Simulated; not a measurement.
**Magnetic state of Gd (Gadolinium) from several starts**

Aim: find out whether Gd (Gadolinium) carries moments, and which collinear order costs least.

Program: an electronic-structure code. Level of theory: PBEsol with U = 3.6 eV on Gd f; plane-wave spin-polarised DFT, collinear, default PAW files, self-consistent single point. Results are calculated unless marked as measured.

**1. The starting structure**

Symmetry: P6_3/mmc, No. 194, hexagonal system. The conventional cell has a = 3.636 Å, b = 3.636 Å, c = 5.783 Å, α = 90.00°, β = 90.00°, γ = 120.00°. Gd has 12 Gd at 3.57 to 3.64 Å nearest.

**2. Start 1: ferro ++**

The density is converged from the given moments; the state reached depends on that start.

All moments start parallel, the simplest order.

input.yaml reads:

```yaml
crystal:
  lattice:
    - [3.636, 0.0, 0.0]
    - [-1.818, 3.1488683682, 0.0]
    - [0.0, 0.0, 5.7826]
  atoms:
    - { symbol: Gd, position: [0.3333333333, 0.6666666667, 0.25], spin: 7.0 }
    - { symbol: Gd, position: [0.6666666667, 0.3333333333, 0.75], spin: 7.0 }
magnetization:
  spin_polarized: true
kpoints:
  mp_grid: { grid: [14, 14, 8] }
hamiltonian:
  xc: pbesol
  hubbard: { sites: [{ species: Gd, l: f, u_eff: 3.6 }] }
scf:
  occupations: { method: fermi_dirac, width: 0.15 }
  lower_state_search: "off"
checkpoint:
  write: ground.run
  compress: false
  write_wavefunctions: false
  write_every: 100000
```

Started as:

```bash
$ dft run input.yaml --threads 2 --pin off --max-ram 5120MiB --backend cpu --events-out ev --progress --plain --runs-dir out
```

Numbers of over 12 decimals in the logs are rounded to 6 here.

Log:

```text
Gd: projections on atomic orbitals take those of the free atom [Kr 4d10] 4f7 5s2 5p6 5d1 6s2, of charge +0.00 (hamiltonian.pseudopotentials.projection_atoms); the dataset's partial waves leave at most 2.5e-4 of an orbital's norm unspanned inside its sphere
band count auto-derived: 31, from the close of a first SCF at 30 (N_el = 36.0; filled up to band 18; 30 by the electrons, moments and atoms)
Engine: dft, aarch64-unknown-linux-gnu
Pseudopotentials: kind: paw
Pseudopotential: Gd, paw, valence charge 18, recommended cutoff 420 eV (normal), Gd.paw
Functional definition: PBEsol
  exchange = pbesol_x
  correlation = pbesol_c
Crystal: 2 atoms, lattice volume = 66.207 Å³
Basis set: ecut = 420 eV, 1291 PW (Γ)
Bands: 30, of which v1, the nominal top of the filled ones, is band 18 counted from 1 (17 counted from 0)
Symmetry: 24 space group operations
Space group: P63/mmc (ITA 194), of the structure as read, at distance tolerance 4.0e-5 Å
Magnetic group: BNS 194.263 (UNI 1493), of the structure as read, at distance tolerance 4.0e-5 Å
k-points: 120 of 1568
Non-local potential: Gd, projectors of the file, l = 0: 3, l = 1: 2, l = 2: 2, l = 3: 3
PAW form: soft (Blöchl's): semilocal exchange-correlation on the pseudo side does not see the compensation charge
PAW frozen core: Gd, regenerated for the run's functional, and the local potential with it (the file was generated under x = pbe(κ = 0.804, μ = 0.219515), c = pbe(β = 0.066725))
PAW one-centre angular grid: Gd, 590 points (default); XC on 64 Gauss nodes
Initial density: superposition of atomic densities (chi_scale 0.1, normalization cell)
Starting moments: Σ|m| = 14 μB on 2 of 2 sites
Initial wavefunctions: pseudopotential atomic-orbital guess
Functional: x = pbesol(κ = 0.804, μ = 0.123457), c = pbesol(β = 0.046)
SCF iter   1: F=—  HF=-18450.982038 eV  |F-HF|=—  |Δ(HF+E_count)|=         —  Δρ=3.00e-1 (↑2.36e-1 ↓3.00e-1)  dr2=2.56e0  dr2_m=4.35e1  M=16.255 μB ∫|m|=16.255 μB  β_m=1.00  ethr=3.10e-3  ⟨swp⟩=4.9  Hψ=24952  notcnv=0
preconditioner: auto → Kerker (q_TF=auto, 2.465 Å⁻¹)  [metal: Δε(μ)=0.013 eV  Ē_g=12.214 eV  σ=0.150 eV  W_gap=0.02  n_scr=22 (ndim 8)  ℏωp=25.8 eV  f_vac=0.000  D(μ)=2.41/eV (n_scr^D=22)]
spin=Collinear: Kerker preconditioning applied to the charge; magnetization (m = ρ↑ − ρ↓) channel mixes plain (no charge-response kernel on spin).
SCF iter   2: F=—  HF=-18442.164923 eV  |F-HF|=—  |Δ(HF+E_count)|=    8.82e0  Δρ=4.07e-2 (↑9.92e-3 ↓4.07e-2)  dr2=9.74e-1  dr2_m=2.91e-1  M=15.835 μB ∫|m|=15.835 μB  β_m=0.30  ethr=3.10e-3  ⟨swp⟩=2.5  Hψ=18473  notcnv=0
SCF iter   3: F=—  HF=-18450.093760 eV  |F-HF|=—  |Δ(HF+E_count)|=    7.93e0  Δρ=1.81e-2 (↑1.77e-2 ↓1.81e-2)  dr2=5.61e-2  dr2_m=1.85e-1  M=15.722 μB ∫|m|=15.722 μB  β_m=0.30  ethr=2.71e-3  ⟨swp⟩=2.5  Hψ=14790  notcnv=0
SCF iter   4: F=—  HF=-18453.083316 eV  |F-HF|=—  |Δ(HF+E_count)|=    2.99e0  Δρ=1.32e-2 (↑1.13e-2 ↓1.32e-2)  dr2=3.11e-2  dr2_m=8.75e-2  M=15.684 μB ∫|m|=15.684 μB  β_m=0.30  ethr=1.56e-4  ⟨swp⟩=2.5  Hψ=15569  notcnv=0
SCF iter   5: F=—  HF=-18454.559849 eV  |F-HF|=—  |Δ(HF+E_count)|=    1.48e0  Δρ=1.33e-2 (↑1.33e-2 ↓7.13e-3)  dr2=1.36e-2  dr2_m=6.33e-2  M=15.629 μB ∫|m|=15.629 μB  β_m=0.30  ethr=8.64e-5  ⟨swp⟩=2.5  Hψ=15375  notcnv=0
SCF iter   6: F=—  HF=-18455.203515 eV  |F-HF|=—  |Δ(HF+E_count)|=   6.44e-1  Δρ=9.37e-3 (↑9.37e-3 ↓5.39e-3)  dr2=7.22e-3  dr2_m=3.28e-2  M=15.583 μB ∫|m|=15.583 μB  β_m=0.30  ethr=3.79e-5  ⟨swp⟩=2.0  Hψ=14383  notcnv=0
Mixer restart at iter 6: flushing history
spin-set hold released at iteration 6 (site moments contracting): the magnetisation degrees of freedom join the quasi-Newton model from the next iteration; the mixer history was flushed
SCF iter   7: F=—  HF=-18455.529529 eV  |F-HF|=—  |Δ(HF+E_count)|=   3.26e-1  Δρ=6.48e-3 (↑6.48e-3 ↓3.57e-3)  dr2=4.08e-3  dr2_m=1.51e-2  M=15.552 μB ∫|m|=15.552 μB  β_m=0.65  ethr=2.01e-5  ⟨swp⟩=2.5  Hψ=13665  notcnv=0
SCF iter   8: F=—  HF=-18455.854597 eV  |F-HF|=—  |Δ(HF+E_count)|=   3.25e-1  Δρ=9.75e-4 (↑9.75e-4 ↓6.48e-4)  dr2=1.51e-4  dr2_m=3.79e-4  M=15.454 μB ∫|m|=15.454 μB  β_m=0.76  ethr=1.13e-5  ⟨swp⟩=2.4  Hψ=14599  notcnv=0
SCF iter   9: F=—  HF=-18455.855067 eV  |F-HF|=—  |Δ(HF+E_count)|=   4.71e-4  Δρ=2.83e-4 (↑2.73e-4 ↓2.83e-4)  dr2=2.32e-5  dr2_m=4.38e-5  M=15.438 μB ∫|m|=15.438 μB  β_m=0.88  ethr=4.19e-7  ⟨swp⟩=2.2  Hψ=11716  notcnv=0
SCF iter  10: F=—  HF=-18455.855249 eV  |F-HF|=—  |Δ(HF+E_count)|=   1.81e-4  Δρ=2.62e-4 (↑2.62e-4 ↓1.24e-4)  dr2=6.11e-5  dr2_m=1.02e-5  M=15.425 μB ∫|m|=15.425 μB  β_m=0.72  ethr=6.44e-8  ⟨swp⟩=2.9  Hψ=13459  notcnv=0
SCF iter  11: F=—  HF=-18455.855212 eV  |F-HF|=—  |Δ(HF+E_count)|=   3.65e-5  Δρ=5.90e-5 (↑5.48e-5 ↓5.90e-5)  dr2=3.41e-6  dr2_m=1.49e-6  M=15.421 μB ∫|m|=15.421 μB  β_m=0.86  ethr=6.44e-8  ⟨swp⟩=2.0  Hψ=11832  notcnv=0
SCF iter  12: F=—  HF=-18455.855219 eV  |F-HF|=—  |Δ(HF+E_count)|=   6.82e-6  Δρ=1.70e-5 (↑1.70e-5 ↓1.67e-5)  dr2=1.29e-7  dr2_m=1.44e-7  M=15.417 μB ∫|m|=15.417 μB  β_m=0.93  ethr=9.46e-9  ⟨swp⟩=2.1  Hψ=11938  notcnv=0
SCF iter  13: F=-18455.855220 eV  HF=-18455.855220 eV  |F-HF|=1.70e-8  |Δ(HF+E_count)|=   7.29e-7  Δρ=3.63e-6 (↑2.03e-6 ↓3.63e-6)  dr2=7.18e-9  dr2_m=4.20e-9  M=15.416 μB ∫|m|=15.416 μB  ethr=2.78e-10  ⟨swp⟩=5.3  Hψ=27368  notcnv=0
SCF 1, on 30 bands, converged in 13 iterations: F = -18455.855220 eV; the run's SCF on all bands comes behind
  greatest PAW one-centre occupation: 0.999 electrons in one spin orbital (limit 2), on the Gd atom at site 1 (counted from 0), in its partial waves of l = 0
The result of the SCF on 30 bands, without forces or a stress, told ahead of the SCF on all bands, whose result is the run's:
SCF converged after 13 iterations
Magnetization: 15.4156 μB (25.7078 up, 10.2922 down)
Absolute magnetization: 15.4156 μB (∫|ρ↑−ρ↓|, with the PAW one-centre terms)
Spin contamination: 0.0154 ħ² per cell (⟨S²⟩ above its minimum at these occupations)
Per-site moments (μB) at R_I (Å): [(7.430974, 1.473869), (7.430974, 1.473869)]
Free energy (F): -18455.855220 eV
Harris-Foulkes:  -18455.855220 eV  (|F-HF|=1.70e-8)
Internal energy: -18455.672742 eV  (E = F + TS)
E sigma→0 (E₀):  -18455.763981 eV
Entropy (-TS):   -0.182477 eV (-91.239 meV/atom)
Fermi energy:    12.164267 eV
--- Per-component energies (eV) ---
  E_band       = -102.511876
  E_kinetic    = 808.172905
  E_local      = -4235.000694  (includes V_loc(G=0)·N_el)
  E_nonlocal   = 578.010003
  E_hartree    = 1741.923313
  E_xc         = -463.321577
  E_vxc        = -504.798902  (∫ρ·V_xc dr)
  E_hubbard    = 0.060925  (on-site DFT+U / exact-exchange correction)
  E_vhub       = -25.108569  (the Hubbard potential's part of the band-sum identity)
  E_paw        = -12690.710669  (= ΣΔE_a)
  E_vpaw       = -207.632145  (= ΣTr[D̂ρ^β])
  E_aug_tail   = 0.000000  (compensation charges beyond the density's cutoff)
  E_ewald      = -4196.129290
  E_core_change = 1.322342  (= ΣΔE_core)
  E_smearing   = -0.182477  (= −TS)
  E_closure    = 0.000000  (closes the sum)
  Σ components = -18455.855220   (vs F -18455.855220, Δ=0.00e0)
--- Band table (eV; the first three rows and the last of 240) ---
  k-point 0 ↑: bands = [... 14 lower, 5.1793, 5.1933, 5.1933, 5.1999, 5.2373, 5.2373, 5.2611, 5.2662, ... 8 higher]
  k-point 1 ↑: bands = [... 14 lower, 5.1862, 5.1941, 5.1941, 5.1987, 5.2417, 5.2417, 5.2613, 5.2660, ... 8 higher]
  k-point 2 ↑: bands = [... 14 lower, 5.1720, 5.1942, 5.2131, 5.2131, 5.2480, 5.2480, 5.2618, 5.2655, ... 8 higher]
  k-point 119 ↓: bands = [... 14 lower, 13.8927, 13.8927, 13.9573, 13.9573, 14.0665, 14.0665, 14.1591, 14.1591, ... 8 higher]
Bands: 31, of which v1, the nominal top of the filled ones, is band 18 counted from 1 (17 counted from 0)
Initial density: handed on by an earlier stage of this run
Starting moments: Σ|m| = 14 μB on 2 of 2 sites; this step starts from the density that it was given
iter 1 solved again at ethr=2.03e-8 eV; its pass at ethr=3.10e-3 eV (dr2=7.32e-6 eV) is discarded
SCF iter   1: F=—  HF=-18455.855220 eV  |F-HF|=—  |Δ(HF+E_count)|=         —  Δρ=3.62e-6 (↑2.02e-6 ↓3.62e-6)  dr2=7.05e-9  dr2_m=4.18e-9  M=15.416 μB ∫|m|=15.416 μB  β_m=0.30  ethr=2.03e-8  ⟨swp⟩=4.1  Hψ=52709  notcnv=0
preconditioner: auto → Kerker (q_TF=auto, 2.465 Å⁻¹)  [metal: Δε(μ)=0.011 eV  Ē_g=13.498 eV  σ=0.150 eV  W_gap=0.02  n_scr=22 (ndim 8)  ℏωp=25.8 eV  f_vac=0.000  D(μ)=2.35/eV (n_scr^D=22)]
spin=Collinear: Kerker preconditioning applied to the charge; magnetization (m = ρ↑ − ρ↓) channel mixes plain (no charge-response kernel on spin).
SCF iter   2: F=-18455.855220 eV  HF=-18455.855220 eV  |F-HF|=1.21e-8  |Δ(HF+E_count)|=   2.42e-8  Δρ=3.13e-6 (↑1.69e-6 ↓3.13e-6)  dr2=5.53e-9  dr2_m=2.99e-9  M=15.416 μB ∫|m|=15.416 μB  ethr=1.96e-11  ⟨swp⟩=6.8  Hψ=25320  notcnv=0
SCF 2 converged in 2 iterations: F = -18455.855220 eV  dr2 = 5.53e-9
SCF converged after 15 iterations (13 of them on 30 bands)
Magnetization: 15.4156 μB (25.7078 up, 10.2922 down)
Absolute magnetization: 15.4156 μB (∫|ρ↑−ρ↓|, with the PAW one-centre terms)
Spin contamination: 0.0154 ħ² per cell (⟨S²⟩ above its minimum at these occupations)
Per-site moments (μB) at R_I (Å): [(7.430964, 1.473869), (7.430964, 1.473869)]
Free energy (F): -18455.855220 eV
Harris-Foulkes:  -18455.855220 eV  (|F-HF|=1.21e-8)
Internal energy: -18455.672740 eV  (E = F + TS)
E sigma→0 (E₀):  -18455.763980 eV
Entropy (-TS):   -0.182480 eV (-91.240 meV/atom)
Fermi energy:    12.164268 eV
--- Per-component energies (eV) ---
  E_band       = -102.511025
  E_kinetic    = 808.172729
  E_local      = -4234.999647  (includes V_loc(G=0)·N_el)
  E_nonlocal   = 578.009843
  E_hartree    = 1741.922481
  E_xc         = -463.321514
  E_vxc        = -504.798829  (∫ρ·V_xc dr)
  E_hubbard    = 0.060924  (on-site DFT+U / exact-exchange correction)
  E_vhub       = -25.108569  (the Hubbard potential's part of the band-sum identity)
  E_paw        = -12690.710608  (= ΣΔE_a)
  E_vpaw       = -207.631292  (= ΣTr[D̂ρ^β])
  E_aug_tail   = 0.000000  (compensation charges beyond the density's cutoff)
  E_ewald      = -4196.129290
  E_core_change = 1.322342  (= ΣΔE_core)
  E_smearing   = -0.182480  (= −TS)
  E_closure    = -0.000000  (closes the sum)
  Σ components = -18455.855220   (vs F -18455.855220, Δ=0.00e0)
--- Band table (eV; the first three rows and the last of 240) ---
  k-point 0 ↑: bands = [... 14 lower, 5.1793, 5.1933, 5.1933, 5.2000, 5.2373, 5.2373, 5.2611, 5.2663, ... 9 higher]
  k-point 1 ↑: bands = [... 14 lower, 5.1862, 5.1942, 5.1942, 5.1987, 5.2418, 5.2418, 5.2613, 5.2661, ... 9 higher]
  k-point 2 ↑: bands = [... 14 lower, 5.1721, 5.1943, 5.2132, 5.2132, 5.2480, 5.2480, 5.2619, 5.2655, ... 9 higher]
  k-point 119 ↓: bands = [... 14 lower, 13.8927, 13.8927, 13.9574, 13.9574, 14.0666, 14.0666, 14.1592, 14.1592, ... 9 higher]
Occupation matrices written to <dir>
```

Run time: 23 s. Hardware: 2 threads of Arm Neoverse V2, shared host; peak memory 0.65 GiB.

The column dr2 measures how far the density is from self-consistency, as an energy; F and HF (Harris–Foulkes) agree once it is small.

Site moment by atom:

```
atom  site moment (μB)
 Gd1              7.43
 Gd2              7.43
```

The run ends ferromagnetic, with moments up to 7.43 μB.

**3. Order 2, typed as antiferro +−**

Now an order with opposed moments, at the same cutoff and smearing.

input.yaml, the sections that differ from step 2:

```yaml
crystal:
  lattice:
    - [3.636, 0.0, 0.0]
    - [-1.818, 3.1488683682, 0.0]
    - [0.0, 0.0, 5.7826]
  atoms:
    - { symbol: Gd, position: [0.3333333333, 0.6666666667, 0.25], spin: 7.0 }
    - { symbol: Gd, position: [0.6666666667, 0.3333333333, 0.75], spin: -7.0 }
output:
  write_density: true
  write_potential: true
  elf: true
  volumetric_format: npy
# magnetization, kpoints, hamiltonian, scf, checkpoint: as in step 2
```

Log:

```text
[...]
Crystal: 2 atoms, lattice volume = 66.207 Å³
Basis set: ecut = 420 eV, 1291 PW (Γ)
Bands: 30, of which v1, the nominal top of the filled ones, is band 18 counted from 1 (17 counted from 0)
Symmetry: 12 space group operations
[...]
k-points: 120 of 1568 (time reversal used)
[...]
Starting moments: Σ|m| = 14 μB on 2 of 2 sites
Starting magnetic order: antiferromagnet; an inversion exchanges its spin sublattices: spin-degenerate at every k-point
[...]
SCF iter   1: F=—  HF=-18451.123351 eV  |F-HF|=—  |Δ(HF+E_count)|=         —  Δρ=2.70e-1 (↑2.70e-1 ↓2.70e-1)  dr2=2.53e0  dr2_m=4.35e1  M=-0.000 μB ∫|m|=15.504 μB  β_m=1.00  ethr=3.10e-3  ⟨swp⟩=4.9  Hψ=26777  notcnv=0
[...]
SCF iter  16: F=-18455.829232 eV  HF=-18455.829232 eV  |F-HF|=2.22e-8  |Δ(HF+E_count)|=   1.65e-6  Δρ=8.85e-6 (↑8.85e-6 ↓8.85e-6)  dr2=3.86e-8  dr2_m=3.82e-8  M=0.000 μB ∫|m|=15.043 μB  ethr=2.78e-10  ⟨swp⟩=3.4  Hψ=28125  notcnv=0
SCF 1, on 30 bands, converged in 16 iterations: F = -18455.829232 eV; the run's SCF on all bands comes behind
[...]
SCF converged after 16 iterations
Magnetization: 0.0000 μB (18.0000 up, 18.0000 down)
Absolute magnetization: 15.0434 μB (∫|ρ↑−ρ↓|, with the PAW one-centre terms)
[...]
Per-site moments (μB) at R_I (Å): [(7.346057, 1.473869), (-7.346057, 1.473869)]
Free energy (F): -18455.829232 eV
[...]
Internal energy: -18455.606432 eV  (E = F + TS)
E sigma→0 (E₀):  -18455.717832 eV
Entropy (-TS):   -0.222800 eV (-111.400 meV/atom)
Fermi energy:    12.111765 eV
[...]
--- Band table (eV; the first three rows and the last of 240) ---
  k-point 0 ↑: bands = [... 14 lower, 5.3068, 7.4206, 10.0954, 13.4721, 13.4721, 13.5007, 13.8096, 13.9649, ... 8 higher]
  k-point 1 ↑: bands = [... 14 lower, 5.3068, 7.5315, 10.0612, 13.3079, 13.4547, 13.4547, 13.8329, 13.9665, ... 8 higher]
  k-point 2 ↑: bands = [... 14 lower, 5.3068, 7.8474, 9.9152, 12.9499, 13.4181, 13.4181, 13.7524, 13.9345, ... 8 higher]
  k-point 119 ↓: bands = [... 14 lower, 5.2753, 11.3564, 11.3792, 11.8668, 12.0479, 12.3643, 13.2386, 13.9181, ... 8 higher]
Bands: 31, of which v1, the nominal top of the filled ones, is band 18 counted from 1 (17 counted from 0)
[...]
SCF iter   2: F=-18455.829232 eV  HF=-18455.829232 eV  |F-HF|=7.03e-8  |Δ(HF+E_count)|=   3.09e-8  Δρ=6.72e-6 (↑6.72e-6 ↓6.72e-6)  dr2=9.83e-9  dr2_m=2.54e-8  M=0.000 μB ∫|m|=15.043 μB  ethr=1.06e-10  ⟨swp⟩=7.1  Hψ=29360  notcnv=0
SCF 2 converged in 2 iterations: F = -18455.829232 eV  dr2 = 9.83e-9
[...]
SCF converged after 18 iterations (16 of them on 30 bands)
Magnetization: 0.0000 μB (18.0000 up, 18.0000 down)
Absolute magnetization: 15.0433 μB (∫|ρ↑−ρ↓|)
[...]
Per-site moments (μB) at R_I (Å): [(7.346031, 1.473869), (-7.346031, 1.473869)]
Free energy (F): -18455.829232 eV
[...]
Internal energy: -18455.606426 eV  (E = F + TS)
E sigma→0 (E₀):  -18455.717829 eV
Entropy (-TS):   -0.222806 eV (-111.403 meV/atom)
Fermi energy:    12.111746 eV
[...]
--- Band table (eV; the first three rows and the last of 240) ---
  k-point 0 ↑: bands = [... 14 lower, 5.3066, 7.4206, 10.0953, 13.4720, 13.4720, 13.5007, 13.8095, 13.9647, ... 9 higher]
  k-point 1 ↑: bands = [... 14 lower, 5.3066, 7.5315, 10.0611, 13.3078, 13.4546, 13.4546, 13.8328, 13.9662, ... 9 higher]
  k-point 2 ↑: bands = [... 14 lower, 5.3066, 7.8474, 9.9152, 12.9499, 13.4181, 13.4181, 13.7523, 13.9343, ... 9 higher]
  k-point 119 ↓: bands = [... 14 lower, 5.2751, 11.3564, 11.3792, 11.8668, 12.0478, 12.3643, 13.2385, 13.9179, ... 9 higher]
Occupation matrices written to <dir>
```

Wall time 54 s (2 threads); peak memory 0.75 GiB.

Site moment by atom:

```
atom  site moment (μB)
 Gd1              7.35
 Gd2             -7.35
```

The run ends antiferromagnetic, with moments up to 7.35 μB, 13.0 meV an atom above the first run in free energy.

Spin density in the ac plane at fractional y = 0.333, with atoms of Gd within 0.2 Å of it.

Ten even steps from '_' (-13 e/Å³) to '@' (0 e/Å³), each cell a mean:
```
@@@@@@@@@@@@@@@@@@@@@@@@@@@@
@@@@@@@@@@@@@@@@@@@@@@@@@@@@
@@@@@@@@@@@@@@@@@@@@@@@@@@@@
@@@@@@@@@@@@@@@@##++**%%@@@@
@@@@@@@@@@@@@@%%==__::**@@@@
@@@@@@@@@@@@@@##--__..**@@@@
@@@@@@@@@@@@@@%%**==++%%@@@@
@@@@@@@@@@@@@@@@@@%%%%@@@@@@
@@@@@@@@@@@@@@@@@@@@@@@@@@@@
@@@@@@@@@@@@@@@@@@@@@@@@@@@@
@@@@@@@@@@@@@@@@@@@@@@@@@@@@
@@@@@@@@@@@@@@@@@@@@@@@@@@@@
@@@@@@@@@@@@@@@@@@@@@@@@@@@@
@@@@@@@@@@@@@@@@@@@@@@@@@@@@
@@@@@@@@@@@@@@@@@@@@@@@@@@@@
@@@@@@@@@@@@@@@@@@@@@@@@@@@@
@@@@@@@@@@@@@@@@@@@@@@@@@@@@
@@@@@@@@@@@@@@@@@@@@@@@@@@@@
@@@@@@@@@@@@@@@@@@@@@@@@@@@@
@@@@@@@@@@@@@@@@@@@@@@@@@@@@
@@@@@@@@@@@@@@@@@@@@@@@@@@@@
@@@@@@@@@@@@@@@@@@@@@@@@@@@@
```
Columns run along a (3.6 Å), rows up along c (5.8 Å). Atoms in or near the plane, at fractional coordinates: Gd at (0.67, 0.75).

Valence density in the ac plane at fractional y = 0.333, with atoms of Gd within 0.2 Å of it. It is the smooth field of the valence electrons, not physical close to the nuclei.

Ten steps, logarithmic in the rise over the least value, from '_' (0 e/Å³) to '@' (13 e/Å³), each cell a mean:
```
______________....::::..____
____________..::======--::..
__________..--==******++--::
..________::==**%%@@%%##++--
..______..--++##@@@@@@%%**==
..______..--++%%@@@@@@%%**==
..________::++##%%@@@@##++--
__________..--++######**==::
____________::--==++++==::..
______________..::::::....__
____________________________
____________________________
____________________________
__........__________________
..::::::....________________
::::----::..______________..
::::----::..______________..
..::::::::..________________
..........__________________
____________________________
____________________________
____________________________
```
Columns run along a (3.6 Å), rows up along c (5.8 Å). Atoms in or near the plane, at fractional coordinates: Gd at (0.67, 0.75).

ELF in the ac plane at fractional y = 0.333, with atoms of Gd within 0.2 Å of it. It is the smooth field of the valence electrons, not physical close to the nuclei.

Ten even steps from '0' (0.13) to '9' (0.82), each cell a mean:
```
13332000111000
02331003566410
01210037999851
00100269999984
00000389735995
00000389725995
00100279989984
00210047999862
02320014677520
13431000122100
22222100000001
11011112222221
00000013455421
00000013566410
01221002566310
12432002466300
13432002465300
02321002566300
00110002566410
00000013555420
00000122333221
12222110000011
```
Columns run along a (3.6 Å), rows up along c (5.8 Å). Atoms in or near the plane, at fractional coordinates: Gd at (0.67, 0.75).

[end of part 1 of 2]

[Logs and program files are shortened in this print: banners, set-up blocks, solver, clock and traceback lines can be left out without a mark of their own.]

[Logs are printed without paths, hosts, clocks, repeated set-up lines and the standing remarks that a program may print on its own settings, such as how far it seeks lower states.]

[Hosts, paths, dates, database ids (printed as entryN), source tags and the programs' standing remarks are cut or masked in the printed files.]

[Where a cell is said to come from a database of computed structures, the database is the Materials Project.]
